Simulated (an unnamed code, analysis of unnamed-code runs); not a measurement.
# Li2O (Fm-3m):V_O (F centre), energy along the line between two charge states (+1/0), part 2 of 2

How strongly does a change of charge at V_O (F centre) couple to the lattice of Li2O (Fm-3m)? We take a cell of 48 host atoms with 1 O taken out, with the states relaxed beforehand.

unnamed code; plane-wave PAW DFT, LDA; two charge states of a defect supercell on the line between their minima, with what follows for optical transitions and capture.

So far. Step 3 (The two energy curves): On a common scale the upper curve is charge +1 with an electron at the conduction bottom, so its minimum is set 2.73 eV (gap less level) over that of charge 0. Step 4 (Configuration-coordinate diagram): ΔQ = 0.638 amu½ Å, ΔR = 0.234 Å, so the mode's mass is 7.4 amu.

**6. Orbitals for the electron–phonon coupling**

Level of this step: plane-wave DFT on norm-conserving files, LDA; tight single point of a defect supercell with an export of orbitals (unnamed code).

The coupling needs overlaps of orbitals at neighbouring structures, which the program takes from norm-conserving runs with a tight threshold. They are made at the minimum of charge 0, the less charged state, and at four steps along the line, two short and two twice as long. The cutoff is set under the files' recommended 1143 eV to save time; its effect on the coupling is not tested here.

The input cc1.nc0/input.yaml has the atoms of cc1.q0.l0/input.yaml; these sections differ:

```yaml
crystal:
  symmetry: { detect: false }
basis:
  xc_grid: 2
  ecutwfc: 820
hamiltonian:
  xc: lda
  pseudopotentials: { kind: nc }
scf:
  occupations: { method: fermi_dirac, width: 0.01 }
  max_iter: 120
  lower_state_search: "off"
  n_extra_bands: 55
  convergence: { dr2_threshold: "1.0e-12 eV" }
output:
  orbitals: { bands: [v30, c30], seedname: "../cc1.nc0" }
  eigenstates: { localisation: true }
checkpoint:
  write: "../cc1.nc0.run"
  compress: false
  write_wavefunctions: true
  write_every: 100000
```

Left out against it: crystal.host.

Run with:

```sh
dft run input.yaml --threads 4 --pin off --max-ram 7536MiB --backend cpu --events-out ev --progress --plain --runs-dir out
```

Numbers of over 12 decimals in the logs are rounded to 6 here.

Log:

```text
[...]
Warning: basis.ecutwfc = 820 eV is below the records' recommended 1142.878222 eV, and the density's cutoff is lower with it unless basis.ecutrho_ratio is high enough to keep the records' density cutoff: compare with a run at a higher cutoff
[...]
Crystal: 47 atoms, lattice volume = 363.022 Å³
Basis set: ecut = 820 eV, 19381 PW (Γ), exchange–correlation on 150×150×150 points (8 copies of the dense FFT grid, shifted against one another)
Bands: 148, of which v1, the nominal top of the filled ones, is band 93 counted from 1 (92 counted from 0)
Symmetry: 1 space group operations
k-points: 1
[...]
SCF iter   1: F=—  HF=-12989.671309 eV  |F-HF|=—  |Δ(HF+E_count)|=         —  Δρ=5.72e-2  dr2=6.94e0  ethr=3.10e-3  ⟨swp⟩=6.0  Hψ=659  notcnv=0  defer=30
[...]
SCF iter  14: F=-12987.062139 eV  HF=-12987.062139 eV  |F-HF|=0.00e0  |Δ(HF+E_count)|=    0.00e0  Δρ=1.25e-8  dr2=3.83e-13  ethr=1.00e-12  ⟨swp⟩=18.0  Hψ=1143  notcnv=0
Converged-ψ floor refinement (derivative, response, wavefunction or occupation consumer): ⟨swp⟩=7.0  Hψ=562  notcnv=0
SCF 1 converged in 14 iterations: F = -12987.062139 eV  dr2 = 3.83e-13
SCF converged after 14 iterations
Free energy (F): -12987.062139 eV
[...]
Internal energy: -12987.062139 eV  (E = F + TS)
E sigma→0 (E₀):  -12987.062139 eV
Fermi energy:    6.620774 eV
[...]
--- Band table (eV) ---
[...]
```

Elapsed: 1.7 s, on 4 threads of AMD EPYC 9R45, shared host; peak memory 0.73 GiB; 5.9 s of CPU time.

Levels next to the filling edge (bands from 0):

```tsv
spin	band	energy (eV)	occupation	spread over (atoms)
both	87	2.250	2.00	9.3
both	88	2.250	2.00	8.9
both	89	2.684	2.00	17.7
both	90	2.684	2.00	18.4
both	91	2.684	2.00	17.7
both	92	5.370	2.00	12.7
both	93	7.879	0.00	43.0
both	94	7.879	0.00	43.0
both	95	7.998	0.00	42.2
both	96	9.391	0.00	16.9
both	97	9.393	0.00	17.5
```

The displaced runs:

```tsv
Q (amu½ Å)	outcome	energy less the first (meV)	time
-0.1917	converged	23.70	1.8 s
-0.0958	converged	6.27	1.6 s
0.0958	converged	4.70	1.6 s
0.1917	converged	20.20	1.7 s
```

**7. The coupling**

The slope of the matrix element between the defect level and the band-edge states, along the line, is the coupling that drives capture.

cc1.yaml reads:

```yaml
reference: cc1.nc0.orbitals
displaced: [cc1.nc1.orbitals, cc1.nc2.orbitals, cc1.nc3.orbitals, cc1.nc4.orbitals]
states: [v8, c8]
```

Run with:

```sh
dft overlap-orbitals cc1.yaml
```

Log:

```text
5 exports of 60 bands, 1 k-points, 1 spin channels
  cc1.nc1.orbitals: displacement 0.0704 Å, of one atom 0.0240 Å at most, of the centre of mass 0.0000 Å (removed); Q -0.19168 amu^1/2 Å
[...]
electron–phonon couplings W at the reference, in eV/(amu^1/2 Å), by a polynomial of degree 3 in Q (geometries fitted: 4); the fit error is an estimate, the difference from a quadratic fit; collinearity error 1.8e-8
k-point 0 (0.0000, 0.0000, 0.0000)
  state  energy (eV)  occupation  completeness       dE/dQ
  v8          2.2318      2.0000      0.999929    -0.02212
  v7          2.2492      2.0000      0.999749    -0.17053
  v6          2.2499      2.0000      0.999748    -0.17165
  v5          2.2502      2.0000      0.999749    -0.17203
  v4          2.6839      2.0000      0.999921    -0.11489
  v3          2.6840      2.0000      0.999921    -0.11507
  v2          2.6841      2.0000      0.999921    -0.11532
  v1          5.3697      2.0000      0.999529     0.66140
  c1          7.8786      0.0000      0.999936     0.01989
  c2          7.8790      0.0000      0.999936     0.01927
  c3          7.9976      0.0000      0.999829    -0.06674
  c4          9.3914      0.0000      0.999628     0.54480
  c5          9.3935      0.0000      0.999623     0.54146
  c6          9.3952      0.0000      0.999619     0.53850
  c7          9.4977      0.0000      0.999889     0.01838
  c8         10.8334      0.0000      0.999763    -0.16195
  pair         difference (eV)         |W| |W corrected|   fit error   |W| (eV per Å of the norm)  derivative coupling of corrected W (1/(amu^1/2 Å))
  v1 c7                 4.1280    0.310897      0.317195    0.000154                     0.846603             0.076839
[...]
c3 c7                 1.5001    0.049383      0.052555    0.000053                     0.134474             0.035034
[...]
v8 v5                 0.0184    0.003163      0.003163    0.000001                     0.008612             0.172115
[...]
largest fit error between levels: 0.000216 eV/(amu^1/2 Å)
written to cc1.orbital_overlaps
```

Wall time 0.09 s (4 threads).

W = d⟨defect|H|band⟩/dQ in eV amu⁻½ Å⁻¹, root mean square over the states named: the first spread-out states under and over the defect level, with partners within 0.06 eV, five at most; they need not be the host's band edges:

```tsv
carrier	spin	defect level	edge states	|W|	|W| with the projectors' correction	fit error	slope of the defect level (same unit)
hole	both	v1	v2 v3 v4	2.1e-4	2.1e-4	2.6e-7	0.661
electron	both	v1	c1 c2	2.0e-5	2.3e-5	2.2e-7	0.661
```

**8. Masses of the carriers**

A charged centre draws or repels the carrier, by a factor that depends on its mass.

masses/input.yaml reads:

```yaml
crystal:
  lattice:
    - [0.0, 2.2469539386, 2.2469539386]
    - [2.2469539386, 0.0, 2.2469539386]
    - [2.2469539386, 2.2469539386, 0.0]
  atoms:
    - { symbol: Li, position: [0.75, 0.75, 0.75] }
    - { symbol: Li, position: [0.25, 0.25, 0.25] }
    - { symbol: O, position: [0.0, 0.0, 0.0] }
basis:
  ecutwfc: 420
  xc_grid: 2
hamiltonian:
  xc: lda
kpoints:
  mp_grid: { grid: [11, 11, 11] }
scf:
  occupations: { method: fixed }
  n_extra_bands: 6
  self_checks: high
output:
  eigenstates:
    kpoints:
      - [0.0, 0.0, 0.0]
      - [0.0, 0.01072841, 0.01072841]
      - [0.0, -0.01072841, -0.01072841]
      - [0.01072841, 0.0, 0.01072841]
      - [-0.01072841, 0.0, -0.01072841]
      - [0.01072841, 0.01072841, 0.0]
      - [-0.01072841, -0.01072841, 0.0]
      - [0.0, 0.5, 0.5]
      - [0.0, 0.51072841, 0.51072841]
      - [0.0, 0.48927159, 0.48927159]
      - [0.01072841, 0.5, 0.51072841]
      - [-0.01072841, 0.5, 0.48927159]
      - [0.01072841, 0.51072841, 0.5]
      - [-0.01072841, 0.48927159, 0.5]
checkpoint:
  read: "../edges.run"
```

Run with:

```sh
dft run input.yaml --threads 4 --pin off --max-ram 7536MiB --backend cpu --events-out ev --progress --plain --runs-dir out
```

Log:

```text
[...]
Crystal: 3 atoms, lattice volume = 22.689 Å³
Basis set: ecut = 420 eV, 459 PW (Γ), exchange–correlation on 48×48×48 points (8 copies of the dense FFT grid, shifted against one another)
Bands: 12, of which v1, the nominal top of the filled ones, is band 6 counted from 1 (5 counted from 0)
Symmetry: 48 space group operations
[...]
k-points: 56 of 1331
[...]
SCF converged after 2 iterations
Free energy (F): -961.920966 eV
[...]
Internal energy: -961.920966 eV  (E = F + TS)
E sigma→0 (E₀):  -961.920966 eV
Fermi energy:    3.143898 eV
[...]
--- Band table (eV; the first three rows and the last of 56) ---
  k-point 0: bands = [... 2 lower, -12.0921, 3.1439, 3.1439, 3.1439, 9.0215, 15.2082, 15.2082, 15.2082, ... 2 higher]
  k-point 1: bands = [... 2 lower, -12.0770, 2.8409, 3.0992, 3.0992, 9.2355, 15.2695, 15.3443, 15.3443, ... 2 higher]
  [... further k-points left out ...]
```

Elapsed: 0.18 s, on 4 threads; peak memory 0.32 GiB; 0.39 s of CPU time.

Second differences of the edge levels at 0.03 Å⁻¹, averaged as inverse masses over directions and degenerate bands, give 0.49 mₑ for electrons and 1.33 mₑ for holes (no spin–orbit coupling). They enter the Sommerfeld factor and the thermal velocity alone.

**9. Capture of an electron, charge +1 to 0**

The curves, the energy released (gap less level) and the coupling give the rate of capture by emission of many phonons. The lines are broadened by 0.8 of the final state's quantum from a parabola through all points (the command fits its own curves, starred points included); the degeneracy counts equivalent final structures from the two point groups; the ions beyond the cell enter as one more mode, at the host's longitudinal optical energy from its linear-response run.

cc1.electron.yaml reads:

```yaml
curves:
  runs:
    initial: [cc1.qp1_M1.lm0.6.run, cc1.qp1_M1.lm0.3.run, cc1.qp1_M1.l0.run, cc1.qp1_M1.l0.33.run, cc1.qp1_M1.l0.67.run, cc1.qp1_M1.l1.run, cc1.qp1_M1.l1.3.run, cc1.qp1_M1.l1.6.run]
    final: [cc1.q0.lm0.6.run, cc1.q0.lm0.3.run, cc1.q0.l0.run, cc1.q0.l0.33.run, cc1.q0.l0.67.run, cc1.q0.l1.run, cc1.q0.l1.3.run, cc1.q0.l1.6.run]
    polar_host:
      electronic_epsilon: 2.93
      static_epsilon: 6.74
      phonon_energy: "92.4 meV"
energy_released: "2.727 eV"
coupling: 2.33e-05
coupling_at: final
degeneracy: 1
carrier:
  effective_mass: 0.494
  charge_ratio: -1
  epsilon: 6.74
temperatures: [77, 100, 250, 300, 400, 500]
broadening: "54.7 meV"
```

Run with:

```sh
dft capture-carriers cc1.electron.yaml
```

Log:

```text
initial          Q = 0.6398 u^1/2 Å, phonon energy 0.07290 eV, fitted to 0.00183 eV r.m.s.
final            Q = 0.0045 u^1/2 Å, phonon energy 0.06842 eV, fitted to 0.00247 eV r.m.s.
crossing         none
off the line     0.0000 u^1/2 Å at the most
beyond the cell  phonon energy 0.09240 eV, Huang–Rhys factor 6.0870, in the rates and not in the crossing
volume           363.02 Å^3
   T (K)   rate (1/s)   Sommerfeld   C (cm^3/s)     σ (cm^2)
    77.0    2.9166e-1     3.3479e1   3.5446e-21   4.2105e-28
   100.0    2.9194e-1     2.9377e1   3.1134e-21   3.2452e-28
   250.0    3.8841e-1     1.8580e1   2.6199e-21   1.7271e-28
   300.0    5.0675e-1     1.6962e1   3.1203e-21   1.8778e-28
   400.0     1.0392e0     1.4690e1   5.5422e-21   2.8884e-28
   500.0     2.4101e0     1.3141e1   1.1497e-20   5.3594e-28
note: cc1.qp1_M1.l1.run: stability_check_not_made
```

It took 0.19 s on 4 threads.

With curves fitted to degree 4 the command refused:

```text
Error: invalid value for `curves`: the initial curve: the fitted polynomial of degree 4 falls without bound. Take an even degree from 2, another one if this is even, or add points further out
```

**10. Capture of a hole, charge 0 to +1**

The curves, the energy released (the level) and the coupling give the rate of capture by emission of many phonons. The lines are broadened by 0.8 of the final state's quantum from a parabola through all points (the command fits its own curves, starred points included); the degeneracy counts equivalent final structures from the two point groups; the ions beyond the cell enter as one more mode, at the host's longitudinal optical energy from its linear-response run.

cc1.hole.yaml reads:

```yaml
curves:
  runs:
    initial: [cc1.q0.lm0.6.run, cc1.q0.lm0.3.run, cc1.q0.l0.run, cc1.q0.l0.33.run, cc1.q0.l0.67.run, cc1.q0.l1.run, cc1.q0.l1.3.run, cc1.q0.l1.6.run]
    final: [cc1.qp1_M1.lm0.6.run, cc1.qp1_M1.lm0.3.run, cc1.qp1_M1.l0.run, cc1.qp1_M1.l0.33.run, cc1.qp1_M1.l0.67.run, cc1.qp1_M1.l1.run, cc1.qp1_M1.l1.3.run, cc1.qp1_M1.l1.6.run]
    polar_host:
      electronic_epsilon: 2.93
      static_epsilon: 6.74
      phonon_energy: "92.4 meV"
energy_released: "2.232 eV"
coupling: 0.000215
coupling_at: initial
degeneracy: 1
carrier:
  effective_mass: 1.329
  charge_ratio: 0
  epsilon: 6.74
temperatures: [100, 250, 300, 350, 400, 700]
broadening: "58.3 meV"
```

Run with:

```sh
dft capture-carriers cc1.hole.yaml
```

Log:

```text
initial          Q = 0.6332 u^1/2 Å, phonon energy 0.06842 eV, fitted to 0.00247 eV r.m.s.
final            Q = -0.0021 u^1/2 Å, phonon energy 0.07290 eV, fitted to 0.00183 eV r.m.s.
crossing         Q = 2.6843 u^1/2 Å, 2.3555 eV over the initial minimum, past the computed points
off the line     0.0000 u^1/2 Å at the most
[...]
volume           363.02 Å^3
   T (K)   rate (1/s)   Sommerfeld   C (cm^3/s)     σ (cm^2)
   100.0     1.0957e4     1.0000e0   3.9775e-18   6.8000e-25
   250.0     1.4505e4     1.0000e0   5.2657e-18   5.6937e-25
   300.0     1.8169e4     1.0000e0   6.5958e-18   6.5104e-25
   350.0     2.3755e4     1.0000e0   8.6237e-18   7.8807e-25
   400.0     3.1860e4     1.0000e0   1.1566e-17   9.8866e-25
   700.0     1.8566e5     1.0000e0   6.7399e-17   4.3552e-24
note: cc1.qp1_M1.l1.run: stability_check_not_made
```

It took 0.22 s on 4 threads.

With curves fitted to degree 4 the command refused:

```text
Error: invalid value for `curves`: the initial curve: the fitted polynomial of degree 4 falls without bound. Take an even degree from 2, another one if this is even, or add points further out
```

**11. Results**

```yaml
level_plus_1_over_0_above_the_valence_top: 2.23 eV
delta_q: 0.64 amu½ Å
relaxation_energy_of_charge_plus_1: 0.26 eV
relaxation_energy_of_charge_0: 0.23 eV
effective_phonon_of_charge_0: 68 meV
huang_rhys_factor_of_charge_0: 3.4
vertical_level_plus_1_to_0: 2.95 eV above the valence top
vertical_level_0_to_plus_1: 1.46 eV above the valence top
coupling_to_the_filled_band_states_v2_v3_v4: 2.1e-4 eV amu⁻½ Å⁻¹
coupling_to_the_empty_band_states_c1_c2: 2.3e-5 eV amu⁻½ Å⁻¹
```

In words: A change of charge +1/0 moves the atoms by ΔQ = 0.64 amu½ Å and the cell's lattice takes up 0.26 eV (charge +1) and 0.23 eV (charge 0). From the lower to the upper state's minimum the largest moves are 0.07 to 0.08 Å, by 8 Li atoms, 2.0 Å from the defect's centre. From the cell's curves alone, an electron falling from the conduction bottom emits at 2.50 eV, and lifting it back takes 2.98 eV. For +1 to 0, the corrected one-particle levels (2.08 and 3.90 eV) miss the vertical level from total energies (2.95 eV) by up to 0.95 eV; LDA's curvature in the occupation and the error of the finite-size corrections both go into that miss. For 0 to +1, the corrected one-particle levels (2.54 and 0.48 eV) miss the vertical level from total energies (1.46 eV) by up to 1.07 eV; LDA's curvature in the occupation and the error of the finite-size corrections both go into that miss. With the corrections the emission is 2.00 eV, not 2.50: the difference comes from what the ions beyond the cell would take up later and the corrections and alignments at the two structures. Along this line the defect level barely couples to the empty band states taken, so the printed electron coefficient (3.1e-21 cm³/s at 300 K) isn't taken as a result: other states of the band, or modes off this line, can couple more. Along this line the defect level barely couples to the filled band states taken, so the printed hole coefficient (6.6e-18 cm³/s at 300 K) isn't taken as a result: other states of the band, or modes off this line, can couple more. One coordinate stands for all modes. Where the curves cross high up or not at all, a rate falls steeply with the energy released, so the functional's gap error can move it by orders of magnitude. Ions beyond the cell can't answer the change of charge, so relaxation energies and S on the line, which come from uncorrected cell energies, are too small in ionic hosts, in small cells by a factor that can pass two. The runs told in this session's steps took 26 s of wall time together, on 4 threads. Limits: sampling at the zone centre alone can move energies of charged and open-shell states by tenths of an eV or more in cells of this size; the images are only 7.8 Å apart; LDA makes the gap too small and tends to spread out bound carriers.

[Logs are printed without paths, hosts, clocks, repeated set-up lines and the standing remarks that a program may print on its own settings, such as how far it seeks lower states.]

[Hosts, paths, dates, database ids (printed as entryN), source tags and the programs' standing remarks are cut or masked in the printed files.]

[For some hosts the program warned that the k-mesh of the response run may be too coarse for force constants and the static dielectric constant; such warnings are not shown here.]
